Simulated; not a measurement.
## MgS (Fm-3m): V_S, q = 0

Wanted: the geometry of V_S at charge 0 in MgS (Fm-3m), and the states that it brings. We take a cell of 54 host atoms with 1 S taken out.

Calculated with an electronic-structure code; plane-wave PAW DFT, PBEsol; relaxation and single points of a defect supercell.

## 1. The structure

The cell holds 53 atoms: 27 Mg and 26 S. Cell: a = 10.992 Å, b = 10.992 Å, c = 10.992 Å, α = 60.0°, β = 60.0°, γ = 60.0°. It derives from MgS (space group Fm-3m). Nearest the centre at fractional (0.500, 0.500, 0.500): Mg50 at 2.59 Å, Mg46 at 2.59 Å, Mg34 at 2.59 Å, Mg28 at 2.59 Å, Mg32 at 2.59 Å, Mg44 at 2.59 Å, S26 at 3.66 Å, S24 at 3.66 Å.

Screening for the image-charge correction: ε∞ = 5.53, ε0 = 14.81, from a response run on this crystal (DFPT, PBEsol) at that run's own cell.

The cell's shortest repeat is 11.0 Å.

## 2. Relaxation, PBEsol

Each atom starts 0.05 Å or so off its site in a random direction: a symmetric start keeps its symmetry, and would miss off-centre moves and Jahn–Teller distortions. Forces are taken at one point at (¼, ¼, ¼).

The input, q0.relax/input.yaml:

```yaml
crystal:
  lattice:
    - [0.0, 7.77285385, 7.77285385]
    - [7.77285385, 0.0, 7.77285385]
    - [7.77285385, 7.77285385, 0.0]
  atoms:
    - { symbol: Mg, position: [0.0, 0.0, 0.0] }
    - { symbol: S, position: [0.16666667, 0.16666667, 0.16666667] }
    - { symbol: Mg, position: [0.0, 0.0, 0.33333333] }
    - { symbol: S, position: [0.16666667, 0.16666667, 0.5] }
    - { symbol: Mg, position: [0.0, 0.0, 0.66666667] }
    - { symbol: S, position: [0.16666667, 0.16666667, 0.83333333] }
    - { symbol: Mg, position: [0.0, 0.33333333, 0.0] }
    - { symbol: S, position: [0.16666667, 0.5, 0.16666667] }
    - { symbol: Mg, position: [0.0, 0.33333333, 0.33333333] }
    - { symbol: S, position: [0.16666667, 0.5, 0.5] }
    - { symbol: Mg, position: [0.0, 0.33333333, 0.66666667] }
    - { symbol: S, position: [0.16666667, 0.5, 0.83333333] }
    - { symbol: Mg, position: [0.0, 0.66666667, 0.0] }
    - { symbol: S, position: [0.16666667, 0.83333333, 0.16666667] }
    - { symbol: Mg, position: [0.0, 0.66666667, 0.33333333] }
    - { symbol: S, position: [0.16666667, 0.83333333, 0.5] }
    - { symbol: Mg, position: [0.0, 0.66666667, 0.66666667] }
    - { symbol: S, position: [0.16666667, 0.83333333, 0.83333333] }
    - { symbol: Mg, position: [0.33333333, 0.0, 0.0] }
    - { symbol: S, position: [0.5, 0.16666667, 0.16666667] }
    - { symbol: Mg, position: [0.33333333, 0.0, 0.33333333] }
    - { symbol: S, position: [0.5, 0.16666667, 0.5] }
    - { symbol: Mg, position: [0.33333333, 0.0, 0.66666667] }
    - { symbol: S, position: [0.5, 0.16666667, 0.83333333] }
    - { symbol: Mg, position: [0.33333333, 0.33333333, 0.0] }
    - { symbol: S, position: [0.5, 0.5, 0.16666667] }
    - { symbol: Mg, position: [0.33333333, 0.33333333, 0.33333333] }
    - { symbol: Mg, position: [0.33333333, 0.33333333, 0.66666667] }
    - { symbol: S, position: [0.5, 0.5, 0.83333333] }
    - { symbol: Mg, position: [0.33333333, 0.66666667, 0.0] }
    - { symbol: S, position: [0.5, 0.83333333, 0.16666667] }
    - { symbol: Mg, position: [0.33333333, 0.66666667, 0.33333333] }
    - { symbol: S, position: [0.5, 0.83333333, 0.5] }
    - { symbol: Mg, position: [0.33333333, 0.66666667, 0.66666667] }
    - { symbol: S, position: [0.5, 0.83333333, 0.83333333] }
    - { symbol: Mg, position: [0.66666667, 0.0, 0.0] }
    - { symbol: S, position: [0.83333333, 0.16666667, 0.16666667] }
    - { symbol: Mg, position: [0.66666667, 0.0, 0.33333333] }
    - { symbol: S, position: [0.83333333, 0.16666667, 0.5] }
    - { symbol: Mg, position: [0.66666667, 0.0, 0.66666667] }
    - { symbol: S, position: [0.83333333, 0.16666667, 0.83333333] }
    - { symbol: Mg, position: [0.66666667, 0.33333333, 0.0] }
    - { symbol: S, position: [0.83333333, 0.5, 0.16666667] }
    - { symbol: Mg, position: [0.66666667, 0.33333333, 0.33333333] }
    - { symbol: S, position: [0.83333333, 0.5, 0.5] }
    - { symbol: Mg, position: [0.66666667, 0.33333333, 0.66666667] }
    - { symbol: S, position: [0.83333333, 0.5, 0.83333333] }
    - { symbol: Mg, position: [0.66666667, 0.66666667, 0.0] }
    - { symbol: S, position: [0.83333333, 0.83333333, 0.16666667] }
    - { symbol: Mg, position: [0.66666667, 0.66666667, 0.33333333] }
    - { symbol: S, position: [0.83333333, 0.83333333, 0.5] }
    - { symbol: Mg, position: [0.66666667, 0.66666667, 0.66666667] }
    - { symbol: S, position: [0.83333333, 0.83333333, 0.83333333] }
  host:
    repeats: [3, 3, 3]
    atoms:
      - { symbol: Mg, position: [0.0, 0.0, 0.0] }
      - { symbol: S, position: [0.5, 0.5, 0.5] }
basis:
  ecutwfc: 420
  xc_grid: 2
hamiltonian:
  xc: pbesol
kpoints:
  mp_grid: { grid: [1, 1, 1], shift: [0.25, 0.25, 0.25] }
scf:
  occupations: { method: fixed }
  max_iter: 100
output:
  forces: true
  charged_corrections:
    epsilon: 5.53
    static_epsilon: 14.81
    defect_position: [0.5, 0.5, 0.5]
relax:
  f_tol: 0.02
  max_steps: 80
  random_displacement: { amplitude: 0.05, seed: 743 }
checkpoint:
  write: "../q0.relax.run"
  compress: false
  write_wavefunctions: true
  write_every: 100000
```

The run is started by

```sh
> dft run input.yaml --threads 4 --pin off --max-ram 7536MiB --backend cpu --events-out ev --progress --plain --runs-dir out
```

Numbers of over 12 decimals in the logs are rounded to 6 here.

The log of the run:

```text
[... repeated set-up lines and file paths are left out, and long positions are rounded to six places ...]
Engine: dft, aarch64-unknown-linux-gnu
Pseudopotentials: kind: paw
Pseudopotential: Mg, paw, valence charge 10, recommended cutoff 420 eV (normal), Mg.paw
Pseudopotential: S, paw, valence charge 6, recommended cutoff 420 eV (normal), S.paw
Functional definition: PBEsol
  exchange = pbesol_x
  correlation = pbesol_c
Crystal: 53 atoms, lattice volume = 939.229 Å³
Basis set: ecut = 420 eV, 18197 PW (Γ), exchange–correlation on 150×150×150 points (8 copies of the dense FFT grid, shifted against one another)
Bands: 266, of which v1, the nominal top of the filled ones, is band 213 counted from 1 (212 counted from 0)
Symmetry: 1 space group operations
k-points: 1
Non-local potential: Mg, projectors of the file, l = 0: 3, l = 1: 2, l = 2: 1
Non-local potential: S, projectors of the file, l = 0: 2, l = 1: 2, l = 2: 2
PAW form: soft (Blöchl's): semilocal exchange-correlation on the pseudo side does not see the compensation charge
PAW frozen core: Mg, regenerated for the run's functional, and the local potential with it (the file was generated under x = pbe(κ = 0.804, μ = 0.219515), c = pbe(β = 0.066725))
PAW frozen core: S, regenerated for the run's functional, and the local potential with it (the file was generated under x = pbe(κ = 0.804, μ = 0.219515), c = pbe(β = 0.066725))
PAW one-centre angular grid: Mg, 110 points (default); XC on 64 Gauss nodes
PAW one-centre angular grid: S, 110 points (default); XC on 64 Gauss nodes
Initial density: superposition of atomic densities (neutral atoms: chi_scale 0, normalization atom), corrected by the library's trained network
Initial wavefunctions: pseudopotential atomic-orbital guess
Functional: x = pbesol(κ = 0.804, μ = 0.123457), c = pbesol(β = 0.046)
SCF iter   1: F=—  HF=-74705.819570 eV  |F-HF|=—  |Δ(HF+E_count)|=         —  Δρ=3.18e-3  dr2=1.15e-1  ethr=1.77e-3  ⟨swp⟩=7.0  Hψ=773  notcnv=0  defer=49
preconditioner: auto → Resta (q_TF=auto, 2.391 Å⁻¹)  ε∞=3.9  [insulator: Δε(μ)=2.067 eV  Ē_g=10.372 eV  n_scr=228 (ndim 8)  ℏωp=17.6 eV  f_vac=0.000  ε∞_Penn≈3.9]
SCF iter   2: F=—  HF=-74705.794843 eV  |F-HF|=—  |Δ(HF+E_count)|=   2.47e-2  Δρ=1.55e-3  dr2=2.57e-2  ethr=2.70e-5  ⟨swp⟩=2.0  Hψ=379  notcnv=0  defer=51
SCF iter   3: F=—  HF=-74705.790908 eV  |F-HF|=—  |Δ(HF+E_count)|=   3.93e-3  Δρ=3.48e-4  dr2=1.40e-3  ethr=6.03e-6  ⟨swp⟩=3.0  Hψ=327  notcnv=0  defer=51
SCF iter   4: F=—  HF=-74705.790557 eV  |F-HF|=—  |Δ(HF+E_count)|=   3.51e-4  Δρ=6.24e-5  dr2=7.04e-5  ethr=3.29e-7  ⟨swp⟩=2.0  Hψ=279  notcnv=0  defer=51
iter 5 did not close the SCF: its close was put off for the readings that it lacked (scf_convergence_deferred on its scf_iter line)
SCF iter   5: F=-74705.790551 eV  HF=-74705.790552 eV  |F-HF|=4.75e-7  |Δ(HF+E_count)|=   5.34e-6  Δρ=1.46e-5  dr2=2.55e-6  ethr=1.65e-8  ⟨swp⟩=2.0  Hψ=345  notcnv=0  defer=51
SCF iter   6: F=-74705.790552 eV  HF=-74705.790552 eV  |F-HF|=3.80e-8  |Δ(HF+E_count)|=   9.53e-8  Δρ=2.67e-6  dr2=9.09e-8  ethr=5.99e-10  ⟨swp⟩=2.0  Hψ=806  notcnv=0
SCF 1 converged in 6 iterations: F = -74705.790552 eV  dr2 = 9.09e-8
  greatest PAW one-centre occupation: 1.000 electrons in one spin orbital (limit 2), on the Mg atom at site 12 (counted from 0), in its partial waves of l = 0
relax step   1: F+E_penalty+E_count = -74705.79055179 eV  Δ(F+E_penalty+E_count) = +0.000e0 eV  max|allowed force component| = 4.639e-1 eV/Å  Δτ_max = 0.0000 Å  (6 SCF iters, dr2 threshold 1.00e-5 eV, accepted)
[... the SCF cycles and remarks between the steps are left out from here to the last step ...]
relax step   2: F+E_penalty+E_count = -74706.07802892 eV  Δ(F+E_penalty+E_count) = -2.875e-1 eV  max|allowed force component| = 2.537e-1 eV/Å  Δτ_max = 0.1059 Å  (5 SCF iters, dr2 threshold 1.34e-5 eV, accepted)
relax step   3: F+E_penalty+E_count = -74706.17668716 eV  Δ(F+E_penalty+E_count) = -9.866e-2 eV  max|allowed force component| = 1.163e-2 eV/Å  Δτ_max = 0.0675 Å  (5 SCF iters, dr2 threshold 4.02e-6 eV, accepted)
iter 1 solved again at ethr=2.24e-10 eV; its pass at ethr=3.10e-3 eV (dr2=9.55e-7 eV) is discarded
SCF iter   1: F=—  HF=-74706.176455 eV  |F-HF|=—  |Δ(HF+E_count)|=         —  Δρ=7.51e-6  dr2=9.55e-7  ethr=2.24e-10  ⟨swp⟩=1.0  Hψ=680  notcnv=0  defer=47
SCF iter   2: F=—  HF=-74706.176688 eV  |F-HF|=—  |Δ(HF+E_count)|=   2.32e-4  Δρ=4.24e-6  dr2=2.88e-7  ethr=2.24e-10  ⟨swp⟩=2.0  Hψ=326  notcnv=0  defer=47
SCF iter   3: F=-74706.176688 eV  HF=-74706.176688 eV  |F-HF|=6.64e-9  |Δ(HF+E_count)|=  8.00e-10  Δρ=1.18e-6  dr2=2.39e-8  ethr=2.35e-11  ⟨swp⟩=4.0  Hψ=735  notcnv=0
SCF 4 converged in 3 iterations: F = -74706.176688 eV  dr2 = 2.39e-8
relax step   4: F+E_penalty+E_count = -74706.17668750 eV  Δ(F+E_penalty+E_count) = -3.416e-7 eV  max|allowed force component| = 1.165e-2 eV/Å  Δτ_max = 0.0000 Å  (3 SCF iters, accepted)
NSCF: frozen V_eff on 1 k-points
the search or the solves at the SCF's close may have found levels that the self-consistency loop had missed (the run counts none). By its estimate they hold under 1e-12 electrons; where the run keeps them, the occupations were computed again with them
the band table was solved once a step of the walk had ended and its energy, with any forces and stress, was formed, with the checks that follow a solve (1109 applications of the Hamiltonian). They found nothing against the state; [...]
SCF converged after 3 iterations
Free energy (F): -74706.176688 eV
Harris-Foulkes:  -74706.176688 eV  (|F-HF|=6.64e-9)
Internal energy: -74706.176688 eV  (E = F + TS)
E sigma→0 (E₀):  -74706.176688 eV
Fermi energy:    7.489988 eV
--- Per-component energies (eV) ---
  E_band       = -8962.233276
  E_kinetic    = 4896.004734
  E_local      = -45110.064720  (includes V_loc(G=0)·N_el)
  E_nonlocal   = 3325.447958
  E_hartree    = 16062.737953
  E_xc         = -3315.456032
  E_vxc        = -3331.595339  (∫ρ·V_xc dr)
  E_paw        = -22790.279924  (= ΣΔE_a)
  E_vpaw       = -867.501750  (= ΣTr[D̂ρ^β])
  E_aug_tail   = -0.000074  (compensation charges beyond the density's cutoff)
  E_ewald      = -27777.766544
  E_core_change = 3.199963  (= ΣΔE_core)
  E_smearing   = -0.000000  (= −TS)
  E_closure    = 0.000000  (closes the sum)
  Σ components = -74706.176688   (vs F -74706.176688, Δ=0.00e0)
--- Forces (eV/Å), atoms counted from 1 ---
  atom   1  Mg    -0.00170451     0.00081651    -0.00240149
  atom   2  S      0.00179304     0.00547828     0.00509688
  [... 23 atoms left out ...]
  atom  26  S     -0.00152652    -0.00724243     0.00222775
  [... 1 atom left out ...]
  atom  28  Mg     0.00220177     0.00750529    -0.00964257
  [... 3 atoms left out ...]
  atom  32  Mg     0.00340133     0.00840192     0.00784453
  [... 1 atom left out ...]
  atom  34  Mg    -0.00835791     0.00224913     0.00718981
  [... 4 atoms left out ...]
  atom  39  S     -0.00888869    -0.00511264    -0.00423367
  [... 3 atoms left out ...]
  atom  43  S      0.00209055    -0.00254842     0.00846762
  atom  44  Mg    -0.00415712     0.00245469     0.00101567
  atom  45  S      0.00618508     0.00141116     0.00738594
  atom  46  Mg    -0.00499411     0.00142508    -0.00887928
  [... 3 atoms left out ...]
  atom  50  Mg     0.00547027    -0.01164523    -0.00474615
  [... 3 atoms left out ...]
  max |Σ_I F_I| component: 4.73e-5 eV/Å
--- Band table (eV) ---
  k-point 0: bands = ["-68.0822", "-68.0813", "-68.0805", "-68.0799", [... 258 left out ...] "13.5609", "13.5931", "13.6082", "13.6088"]
--- Relaxed structure (4 steps of the walk, 4 accepted, 0 SCFs on fresh bases) ---
  F+E_penalty+E_count = -74706.17668750 eV   max|allowed force component| = 1.165e-2 eV/Å
  atoms:
    - { symbol: Mg, position: [-0.000413, 6.38897489288177e-5, -4.514069418490985e-5] }
    - { symbol: S, position: [0.166116, 0.166452, 0.166656] }
    [... 23 atoms left out ...]
    - { symbol: S, position: [0.499583, 0.499649, 0.167569] }
    [... 1 atom left out ...]
    - { symbol: Mg, position: [0.337667, 0.338023, 0.661643] }
    [... 3 atoms left out ...]
    - { symbol: Mg, position: [0.336727, 0.662379, 0.337250] }
    [... 1 atom left out ...]
    - { symbol: Mg, position: [0.336502, 0.662631, 0.662817] }
    [... 4 atoms left out ...]
    - { symbol: S, position: [0.831760, 0.167613, 0.500210] }
    [... 3 atoms left out ...]
    - { symbol: S, position: [0.831851, 0.499552, 0.167832] }
    - { symbol: Mg, position: [0.661792, 0.337504, 0.337826] }
    - { symbol: S, position: [0.832159, 0.499622, 0.500100] }
    - { symbol: Mg, position: [0.661965, 0.337619, 0.662406] }
    [... 3 atoms left out ...]
    - { symbol: Mg, position: [0.662514, 0.662063, 0.337496] }
    [... 3 atoms left out ...]
```

Run time: 30 s. Hardware: 4 threads of Arm Neoverse V2, shared host; peak memory 1.6 GiB; 1.9 min of CPU time.

Relaxation path:

| step | energy less that of the first step (eV) | largest force component (eV/Å) |
| --- | --- | --- |
| 1 | 0.0000 | 0.4639 |
| 2 | -0.2875 | 0.2537 |
| 3 | -0.3861 | 0.0116 |
| 4 | -0.3861 | 0.0116 |

The atoms that moved most (Å, from the sites as typed, ahead of the random displacement, the mean shift of all atoms taken out):

| atom | dx | dy | dz | length |
| --- | --- | --- | --- | --- |
| Mg28 | -0.001 | -0.002 | 0.075 | 0.075 |
| Mg44 | 0.069 | 0.000 | 0.000 | 0.069 |
| Mg46 | 0.002 | -0.066 | 0.002 | 0.066 |
| Mg50 | -0.002 | 0.004 | -0.063 | 0.063 |
| Mg32 | -0.001 | 0.060 | -0.002 | 0.060 |
| Mg34 | -0.060 | -0.002 | -0.002 | 0.060 |
| S31 | 0.001 | 0.011 | -0.009 | 0.015 |
| S6 | 0.000 | 0.002 | 0.014 | 0.015 |

The largest force component ends at 0.0116 eV/Å, within the tolerance of 0.02 eV/Å. The energy fell by 0.39 eV, counted from the randomly displaced start.

Neighbours of the ideal centre at the end:

| atom | distance (Å) |
| --- | --- |
| Mg28 | 2.521 |
| Mg46 | 2.521 |
| Mg50 | 2.523 |
| Mg44 | 2.524 |
| Mg34 | 2.530 |
| Mg32 | 2.534 |
| S31 | 3.648 |
| S33 | 3.649 |
| S43 | 3.650 |
| S45 | 3.650 |
| S39 | 3.650 |
| S29 | 3.651 |
| S24 | 3.653 |
| S16 | 3.653 |
| S12 | 3.654 |
| S26 | 3.658 |

[end of part 1 of 2]

[Logs are printed without paths, hosts, clocks, repeated set-up lines and the standing remarks that a program may print on its own settings, such as how far it seeks lower states.]

[Hosts, paths, dates, database ids (printed as entryN), source tags and the programs' standing remarks are cut or masked in the printed files.]

[A defect's name tells the site on which it was built; relaxed atoms can leave that site.]

[For some hosts the program warned that the k-mesh of the response run may be too coarse for force constants and the static dielectric constant; such warnings are not shown here.]
